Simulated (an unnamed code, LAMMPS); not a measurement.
## Localised basis functions on Li+ triflate in dimethyl carbonate and dimethoxyethane and diethyl carbonate at 400 K (177 atoms)

Wanted: errors and times of a linear-scaling basis for Li+ triflate in dimethyl carbonate and dimethoxyethane and diethyl carbonate at 400 K (177 atoms). A setting counts as converged where the r.m.s. difference of forces stays under 1 % of the r.m.s. force.

Main program and level: unnamed code; Kohn-Sham DFT, PBE+D4, PAW (set soft_2), plane waves.

## 1. The starting structure

The cell holds 177 atoms: 39 C, 39 O, 74 H, 5 S, 15 F and 5 Li. Its edges and angles: a = 12.958 Å, b = 12.958 Å, c = 12.958 Å, α = 90.0°, β = 90.0°, γ = 90.0°. 4 dimethyl carbonate, 3 dimethoxyethane, 2 diethyl carbonate, 5 Li+, 5 triflate placed at random, at 1.26 g/cm³; overlaps pushed apart, then 10 ps at 550 K with Joung-Cheatham ions (J. Phys. Chem. B 112, 9020 (2008)); MMFF94 bonds, angles, torsions, charges and radii (Halgren, J. Comput. Chem. 17, 490 (1996)) in harmonic and 12-6 forms; charges of ions scaled by 0.8. Snapshot after 30 ps at 400 K and fixed volume.

Limits known from the start: The network of contacts between molecules at the start is that of the classical potential that made the cell, and needn't be the one that DFT or experiment would give. The density was typed from a rule of thumb and may lie off the real one at this temperature. Only the Γ point is sampled, in a cell whose shortest periodic width is 13 Å.

## 2. Making the structure

A classical potential makes the cell, at a small fraction of what the same run would cost in DFT.

This step: classical MD, Joung-Cheatham ions (J. Phys. Chem. B 112, 9020 (2008)); MMFF94 bonds, angles, torsions, charges and radii (Halgren, J. Comput. Chem. 17, 490 (1996)) in harmonic and 12-6 forms; charges of ions scaled by 0.8 (LAMMPS 22 Jul 2025 - Update 4).

in.lmp reads:

```
# Li+ triflate in dimethyl carbonate and dimethoxyethane and diethyl carbonate
units real
atom_style full
boundary p p p
bond_style harmonic
angle_style harmonic
dihedral_style opls
improper_style harmonic
special_bonds lj 0 0 0.5 coul 0 0 0.75
read_data data.lmp
neigh_modify delay 0 every 1 check yes one 4000
comm_modify cutoff 12.0
timestep 0.5
thermo_style custom step time temp pe press density
thermo_modify norm yes
# push overlapping molecules apart
pair_style soft 2.6
pair_coeff * * 0.0
variable a equal ramp(1,60)
fix ad all adapt 1 pair soft a * * v_a
velocity all create 550 117026 mom yes dist gaussian
fix lim all nve/limit 0.03
fix lan all langevin 550 550 50 117027 zero yes
thermo 1000
run 3000 post no
unfix ad
pair_style lj/cut/coul/long 9.0
pair_modify mix arithmetic tail yes
pair_coeff 1 1 0.0678 3.3680   # C
pair_coeff 2 2 0.0763 3.0430   # O
pair_coeff 3 3 0.0678 3.4070   # C
pair_coeff 4 4 0.0763 2.9870   # O
pair_coeff 5 5 0.0216 2.5400   # H
pair_coeff 6 6 0.0763 3.0960   # O
# [... 21 lines left out ...]
compute msd all msd com yes
thermo 7500
fix md all nvt temp 400 400 100
run 30000 post no
print "== T400: mean square displacement over the hold $(c_msd[4]:%.2f) A^2"
unfix md
uncompute msd
write_dump all custom T400.dump id type xs ys zs modify sort id
```

On the command line:

```sh
$ lmp -in in.lmp -log none -nocite
```

Numbers of over 12 decimals in the logs are rounded to 6 here.

The log of the run:

```text
LAMMPS (22 Jul 2025 - Update 4)
Reading data file ...
  orthogonal box = (0 0 0) to (12.95783 12.95783 12.95783)
  177 atoms
  orthogonal box = (0 0 0) to (12.95783 12.95783 12.95783)
  158 bonds
  264 angles
  204 dihedrals
  6 impropers
   Step          Time           Temp          PotEng         Press         Density
         0   0              550            0.59489874    -10545.009      1.2569985
      1000   500            559.33943      2.0593665      17477.633      1.2569985
      2000   1000           515.72766      1.8522841      21275          1.2569985
      3000   1500           509.59567      1.7101578      9776.7397      1.2569985
PPPM initialization ...
WARNING: System is not charge neutral, net charge = -0.0004
  G vector (1/distance) = 0.29986761
  grid = 8 8 8
  estimated relative force accuracy = 3.4455599e-05
[... 15 lines left out ...]
      2000   1000           520.12368      0.073101191   -1671.9839      1.2569985
   Step          Time           Temp          PotEng         Press         Density
      2000   1000           520.12368      0.073101191   -1671.9839      1.2569985
[... 5 lines left out ...]
   Step          Time           Temp          PotEng         Press         Density
[... 4 lines left out ...]
   Step          Time           Temp          PotEng         Press         Density
[... 2 lines left out ...]
     30000   29000          391.47014     -0.37998744    -2055.6141      1.2569985
     37500   36500          378.03709     -0.52474403     2931.7699      1.2569985
     45000   44000          359.92543     -0.37882163     2613.8754      1.2569985
     47000   46000          395.00245     -0.41759643    -4069.404       1.2569985
== T400: mean square displacement over the hold 12.40 A^2
```

The input also reads data.lmp (atoms, bonds and types; not printed here).

## 3. Plane-wave single point

The first run uses the default basis; a harder plane-wave run follows as the reference for the support functions.

input.yaml reads:

```yaml
crystal:
  lattice:
    - [12.95783, 0.0, 0.0]
    - [0.0, 12.95783, 0.0]
    - [0.0, 0.0, 12.95783]
  atoms:
    - { symbol: C, position: [0.10898, 0.46821, 0.14891] }
    - { symbol: C, position: [0.19971, 0.39184, 0.13579] }
    - { symbol: O, position: [0.20972, 0.36972, 0.03] }
    - { symbol: C, position: [0.14507, 0.28917, 0.00902] }
    - { symbol: O, position: [0.07301, 0.25274, 0.06175] }
    - { symbol: O, position: [0.17662, 0.24973, 0.91256] }
    - { symbol: C, position: [0.12518, 0.1591, 0.88213] }
    - { symbol: C, position: [0.13394, 0.15333, 0.77098] }
    - { symbol: H, position: [0.03059, 0.432, 0.15716] }
    - { symbol: H, position: [0.11168, 0.51455, 0.07504] }
    - { symbol: H, position: [0.12342, 0.51952, 0.21116] }
    - { symbol: H, position: [0.26924, 0.43084, 0.15257] }
    - { symbol: H, position: [0.18859, 0.32212, 0.18351] }
    - { symbol: H, position: [0.04397, 0.16472, 0.90677] }
    - { symbol: H, position: [0.16629, 0.09011, 0.92144] }
    - { symbol: H, position: [0.21447, 0.12686, 0.74514] }
    - { symbol: H, position: [0.13023, 0.22501, 0.72676] }
    - { symbol: H, position: [0.08722, 0.0871, 0.73924] }
    - { symbol: C, position: [0.594, 0.48128, 0.51495] }
    - { symbol: C, position: [0.59712, 0.55986, 0.42968] }
    - { symbol: O, position: [0.495, 0.58326, 0.40062] }
    - { symbol: C, position: [0.47947, 0.65726, 0.33092] }
    - { symbol: O, position: [0.5449, 0.7076, 0.28824] }
    - { symbol: O, position: [0.37453, 0.67316, 0.32735] }
    - { symbol: C, position: [0.33973, 0.73498, 0.24308] }
    - { symbol: C, position: [0.3573, 0.68308, 0.13575] }
    - { symbol: H, position: [0.59533, 0.40472, 0.48275] }
    - { symbol: H, position: [0.53874, 0.49023, 0.57779] }
    - { symbol: H, position: [0.66799, 0.47558, 0.55079] }
    - { symbol: H, position: [0.63659, 0.62991, 0.45215] }
    - { symbol: H, position: [0.63385, 0.52307, 0.3671] }
    - { symbol: H, position: [0.37938, 0.81481, 0.24849] }
    [... 139 atom lines left out ...]
    - { symbol: F, position: [0.45074, 0.44583, 0.04998] }
    - { symbol: Li, position: [0.36698, 0.81871, 0.87605] }
    - { symbol: Li, position: [0.09355, 0.64238, 0.61438] }
    - { symbol: Li, position: [0.95017, 0.88096, 0.26093] }
    - { symbol: Li, position: [0.54867, 0.1296, 0.92181] }
    - { symbol: Li, position: [0.62178, 0.82226, 0.23739] }
kpoints:
  mp_grid: { grid: [1, 1, 1] }
hamiltonian:
  xc: pbe
  dispersion: d4
scf:
  occupations: { method: gaussian, width: 0.025 }
output:
  forces: true
  stress: true
  populations: true
  dos:
    method: { smearing: { sigma: 0.15 } }
    de: 0.1
    projected: { site_lists: { C: [C], F: [F], H: [H], Li: [Li], O: [O] } }
  eigenvalues: true
  write_density: true
  write_potential: true
  volumetric_format: npy
  elf: true
```

On the command line:

```sh
$ dft run input.yaml --threads 8 --pin off --max-ram 15872MiB --backend cpu --events-out ev --progress --plain --runs-dir out
```

The log of the run:

```text
Engine: dft, x86_64-unknown-linux-gnu
Pseudopotentials: kind: paw
Pseudopotential: C, paw, valence charge 4, recommended cutoff 420 eV (normal), C.paw
Pseudopotential: O, paw, valence charge 6, recommended cutoff 420 eV (normal), O.paw
Pseudopotential: H, paw, valence charge 1, recommended cutoff 420 eV (normal), H.paw
Pseudopotential: S, paw, valence charge 6, recommended cutoff 420 eV (normal), S.paw
Pseudopotential: F, paw, valence charge 7, recommended cutoff 420 eV (normal), F.paw
Pseudopotential: Li, paw, valence charge 3, recommended cutoff 420 eV (normal), Li.paw
[... 5 lines on functional and potentials left out ...]
Crystal: 177 atoms, lattice volume = 2175.689 Å³
Basis set: ecut = 420 eV, 42499 PW (Γ), exchange–correlation on 180×180×180 points (8 copies of the dense FFT grid, shifted against one another)
Bands: 484, of which v1, the nominal top of the filled ones, is band 307 counted from 1 (306 counted from 0)
Symmetry: 1 space group operations
Space group: P1 (ITA 1), of the structure as read, at distance tolerance 1.3e-4 Å
k-points: 1
[... 13 lines on functional and potentials left out ...]
Initial density: superposition of atomic densities (neutral atoms: chi_scale 0, normalization atom), corrected by the library's trained network
Initial wavefunctions: pseudopotential atomic-orbital guess
Functional: x = pbe(κ = 0.804, μ = 0.219515), c = pbe(β = 0.066725)
SCF iter   1: F=—  HF=-50741.732128 eV  |F-HF|=—  |Δ(HF+E_count)|=         —  Δρ=5.16e-3  dr2=8.37e-1  ethr=1.77e-3  ⟨swp⟩=5.0  Hψ=2071  notcnv=0  defer=163
preconditioner: auto → Resta (q_TF=auto, 2.210 Å⁻¹)  ε∞=2.4  [insulator: Δε(μ)=4.232 eV  Ē_g=15.856 eV  σ=0.025 eV  W_gap=1.00  n_scr=388 (ndim 8)  ℏωp=18.9 eV  f_vac=0.317  D(μ)=0.00/eV (n_scr^D=0)  ε∞_Penn≈2.4]
SCF iter   2: F=—  HF=-50741.494424 eV  |F-HF|=—  |Δ(HF+E_count)|=   2.38e-1  Δρ=2.56e-3  dr2=2.00e-1  ethr=1.36e-4  ⟨swp⟩=3.0  Hψ=832  notcnv=0  defer=171
SCF iter   3: F=—  HF=-50741.467382 eV  |F-HF|=—  |Δ(HF+E_count)|=   2.70e-2  Δρ=1.45e-3  dr2=6.30e-2  ethr=3.25e-5  ⟨swp⟩=2.0  Hψ=596  notcnv=0  defer=171
SCF iter   4: F=—  HF=-50741.451198 eV  |F-HF|=—  |Δ(HF+E_count)|=   1.62e-2  Δρ=5.56e-4  dr2=9.19e-3  ethr=1.03e-5  ⟨swp⟩=2.0  Hψ=596  notcnv=0  defer=171
SCF iter   5: F=—  HF=-50741.449138 eV  |F-HF|=—  |Δ(HF+E_count)|=   2.06e-3  Δρ=3.25e-4  dr2=2.28e-3  ethr=1.50e-6  ⟨swp⟩=2.0  Hψ=839  notcnv=0  defer=171
SCF iter   6: F=—  HF=-50741.448736 eV  |F-HF|=—  |Δ(HF+E_count)|=   4.02e-4  Δρ=1.19e-4  dr2=2.78e-4  ethr=3.71e-7  ⟨swp⟩=2.0  Hψ=591  notcnv=0  defer=171
SCF iter   7: F=—  HF=-50741.448733 eV  |F-HF|=—  |Δ(HF+E_count)|=   2.97e-6  Δρ=3.99e-5  dr2=3.30e-5  ethr=4.53e-8  ⟨swp⟩=2.0  Hψ=591  notcnv=0  defer=171
SCF iter   8: F=—  HF=-50741.449280 eV  |F-HF|=—  |Δ(HF+E_count)|=   5.46e-4  Δρ=2.02e-5  dr2=7.89e-6  ethr=5.38e-9  ⟨swp⟩=2.0  Hψ=615  notcnv=0  defer=171
SCF iter   9: F=—  HF=-50741.449279 eV  |F-HF|=—  |Δ(HF+E_count)|=   1.98e-7  Δρ=5.91e-6  dr2=8.13e-7  ethr=1.28e-9  ⟨swp⟩=2.0  Hψ=591  notcnv=0  defer=171
SCF iter  10: F=—  HF=-50741.449279 eV  |F-HF|=—  |Δ(HF+E_count)|=   1.06e-7  Δρ=2.99e-6  dr2=1.90e-7  ethr=1.32e-10  ⟨swp⟩=2.0  Hψ=614  notcnv=0  defer=171
SCF iter  11: F=-50741.449279 eV  HF=-50741.449279 eV  |F-HF|=1.23e-8  |Δ(HF+E_count)|=   1.00e-8  Δρ=1.08e-6  dr2=2.84e-8  ethr=1.63e-11  ⟨swp⟩=19.0  Hψ=4259  notcnv=0
SCF 1 converged in 11 iterations: F = -50741.449279 eV  dr2 = 2.84e-8
  greatest PAW one-centre occupation: 1.000 electrons in one spin orbital (limit 2), on the Li atom at site 172 (counted from 0), in its partial waves of l = 0
WARN: The input density's exchange-correlation potential varies sharply where the density is thin. Do not read a vacuum level from v_tot or v_xc, or from such a field of the output density. On a cell that repeats whose density bears no net charge and no dipole along the vacuum's axis use v_es (v_loc + v_h of the components); [...]
SCF converged after 11 iterations
Free energy (F): -50741.449279 eV
Harris-Foulkes:  -50741.449279 eV  (|F-HF|=1.23e-8)
Internal energy: -50741.449279 eV  (E = F + TS)
E sigma→0 (E₀):  -50741.449279 eV
Fermi energy:    1.196623 eV
--- Per-component energies (eV) ---
  E_band       = -6011.731382
  E_kinetic    = 15192.211604
  E_local      = -61724.510683  (includes V_loc(G=0)·N_el)
  E_nonlocal   = 4116.927293
  E_hartree    = 24029.382195
  E_xc         = -7125.514730
  E_vxc        = -8853.981105  (∫ρ·V_xc dr)
  E_paw        = -16204.139972  (= ΣΔE_a)
  E_vpaw       = -2801.166244  (= ΣTr[D̂ρ^β])
  E_aug_tail   = 0.025365  (compensation charges beyond the density's cutoff)
  E_ewald      = -9017.322673
  E_disp       = -8.507679  (pairwise vdW)
  E_smearing   = -0.000000  (= −TS)
  E_closure    = -0.000000  (closes the sum)
  Σ components = -50741.449279   (vs F -50741.449279, Δ=0.00e0)
--- Forces (eV/Å), atoms counted from 1 ---
  atom   1  C     -0.22454152    -0.59489615    -1.57911931
  atom   2  C     -1.72686131     1.09283405     1.25691547
  atom   3  O     -1.05688111    -2.36801293    -0.75217314
  atom   4  C     -0.51350296    -1.52149644    -1.24648270
  atom   5  O      2.22568840     1.24498394    -1.36088326
  atom   6  O     -0.04867115     1.89746015     2.43942770
  atom   7  C     -0.09617652    -1.28004761     1.64061780
  atom   8  C      1.87261033    -2.27372336    -3.22059572
  atom   9  H      0.93980202     0.23894545    -0.11334222
  atom  10  H     -0.32912589    -0.24240967     0.91732769
  atom  11  H      0.04756652     0.77313317     0.99564767
  atom  12  H      1.29012597     0.49792679     0.64062831
  atom  13  H      0.30455764     0.11667035    -0.27424294
  atom  14  H      0.12341117    -0.28899956     0.14691102
[...]
atom 176  Li     0.24955776     0.21693771     0.18496719
  atom 177  Li    -0.44851717     0.05934157     0.13154109
  max |Σ_I F_I| component: 7.90e-5 eV/Å
--- Stress (GPa, compression-positive) ---
       -0.174420       0.486306      -0.512190
        0.486305       0.446319      -0.769675
       -0.512190      -0.769675       1.296121
  P = ⅓ Tr σ = 0.5227 GPa (5.227 kbar)
--- Band table (eV) ---
  k-point 0: bands = ["-44.9170", "-44.4338", "-44.4017", "-44.1015", [... 468 levels ...], "10.2885", "10.3048", "10.3463", "10.3653", "10.4192", "10.4304", "10.4688", "10.4778", "10.5441", "10.5818", "10.6127", "10.6302"]
--- Löwdin populations: 177 sites ---
  site symbol       q [e]
     0      C      4.4709
     1      C      4.0593
     2      O      6.2508
[...]
176     Li      2.2359
  spilling = 0.014221 (of n_electrons = 614.000000)
```

Run time: 19 s. Hardware: 8 threads of Intel Xeon Platinum 8375C at 2.90GHz (Ice Lake), shared host; peak memory 3.2 GiB.

Reading the cycles: dr2 is the Hartree energy of the density residual (eV), the measure of convergence; HF is the Harris–Foulkes estimate of the energy, which meets the free energy F at convergence.

The program notes that the exchange-correlation potential is rough where the density is thin.

Numbers from this run:

| Item | Value |
| --- | --- |
| free energy | -50741.4493 eV |
| free energy per atom | -286.6749 eV/atom |
| SCF cycles | 11 |
| pressure | 0.5227 GPa |
| r.m.s. force component | 1.036 eV/Å |
| longest force | 4.368 eV/Å |
| Fermi energy | 1.197 eV |
| gap (highest filled to lowest empty level) | 3.603 eV |
| spilling of the projection | 0.01422 |

The r.m.s. force component of 1.0 eV/Å and the pressure of 0.52 GPa set the scale for the differences below.

## 4. Plane waves at 750 eV (750 eV)

The grid of the support functions holds more waves than the default cutoff, so they are judged against a harder plane-wave run.

input.yaml, the sections that differ from step 3:

```yaml
output:
  forces: true
  eigenvalues: true
basis:
  ecutwfc: "750 eV"
# crystal, kpoints, hamiltonian, scf: as in step 3
```

The log of the run:

```text
[...]
Crystal: 177 atoms, lattice volume = 2175.689 Å³
Basis set: ecut = 750 eV, 101505 PW (Γ), exchange–correlation on 240×240×240 points (8 copies of the dense FFT grid, shifted against one another)
Bands: 484, of which v1, the nominal top of the filled ones, is band 307 counted from 1 (306 counted from 0)
Symmetry: 1 space group operations
[...]
k-points: 1
[...]
SCF iter   1: F=—  HF=-50742.481691 eV  |F-HF|=—  |Δ(HF+E_count)|=         —  Δρ=5.29e-3  dr2=8.43e-1  ethr=1.77e-3  ⟨swp⟩=5.0  Hψ=2075  notcnv=0  defer=164
[...]
SCF iter   3: F=—  HF=-50742.205188 eV  |F-HF|=—  |Δ(HF+E_count)|=   3.03e-2  Δρ=1.46e-3  dr2=6.30e-2  ethr=3.29e-5  ⟨swp⟩=2.0  Hψ=596  notcnv=0  defer=43
automatic band count: iteration 3 solves 356 bands in place of 484: the levels show a gap, and the empty bands left out lie too high to hold charge; the band table lists the bands solved (type scf.n_extra_bands for more)
SCF iter   4: F=—  HF=-50742.188962 eV  |F-HF|=—  |Δ(HF+E_count)|=   1.62e-2  Δρ=5.51e-4  dr2=9.07e-3  ethr=1.03e-5  ⟨swp⟩=2.0  Hψ=596  notcnv=0  defer=43
SCF iter   5: F=—  HF=-50742.186932 eV  |F-HF|=—  |Δ(HF+E_count)|=   2.03e-3  Δρ=3.30e-4  dr2=2.33e-3  ethr=1.48e-6  ⟨swp⟩=2.0  Hψ=693  notcnv=0  defer=43
[...]
SCF iter  10: F=—  HF=-50742.186420 eV  |F-HF|=—  |Δ(HF+E_count)|=   1.03e-7  Δρ=2.98e-6  dr2=1.86e-7  ethr=1.35e-10  ⟨swp⟩=3.0  Hψ=592  notcnv=0  defer=43
SCF iter  11: F=-50742.186420 eV  HF=-50742.186420 eV  |F-HF|=1.52e-8  |Δ(HF+E_count)|=   6.34e-9  Δρ=1.18e-6  dr2=3.17e-8  ethr=1.63e-11  ⟨swp⟩=15.0  Hψ=1692  notcnv=0
SCF 1 converged in 11 iterations: F = -50742.186420 eV  dr2 = 3.17e-8
[...]
SCF converged after 11 iterations
Free energy (F): -50742.186420 eV
[...]
Internal energy: -50742.186420 eV  (E = F + TS)
E sigma→0 (E₀):  -50742.186420 eV
Fermi energy:    1.196176 eV
[...]
Σ components = -50742.186420   (vs F -50742.186420, Δ=0.00e0)
--- Forces (eV/Å), atoms counted from 1 ---
  atom   1  C     -0.23256642    -0.58585905    -1.57694695
  atom   2  C     -1.71794268     1.08776795     1.26193088
  atom   3  O     -1.05665732    -2.36907098    -0.75112760
  atom   4  C     -0.51778837    -1.52360115    -1.24296297
[...]
atom 177  Li    -0.44880156     0.05987117     0.13157551
  max |Σ_I F_I| component: 7.69e-5 eV/Å
--- Band table (eV) ---
[...]
```

Wall time 23 s (8 threads); peak memory 6.6 GiB.

Forces differ from the reference by 4.9 meV/Å r.m.s., 0.47 % of their size, within a tolerance of 1 %; the energy by -4.2 meV/atom.

[end of part 1 of 4]

[Logs are printed without paths, hosts, clocks, repeated set-up lines and the standing remarks that a program may print on its own settings, such as how far it seeks lower states.]

[Hosts, paths, dates, database ids (printed as entryN), source tags and the programs' standing remarks are cut or masked in the printed files.]

[The MMFF94 radii named for the starting cell were scaled by 0.96; in molecules described by MMFF94, hydrogen bound to N, O or S took a small fixed 12-6 site in their place.]
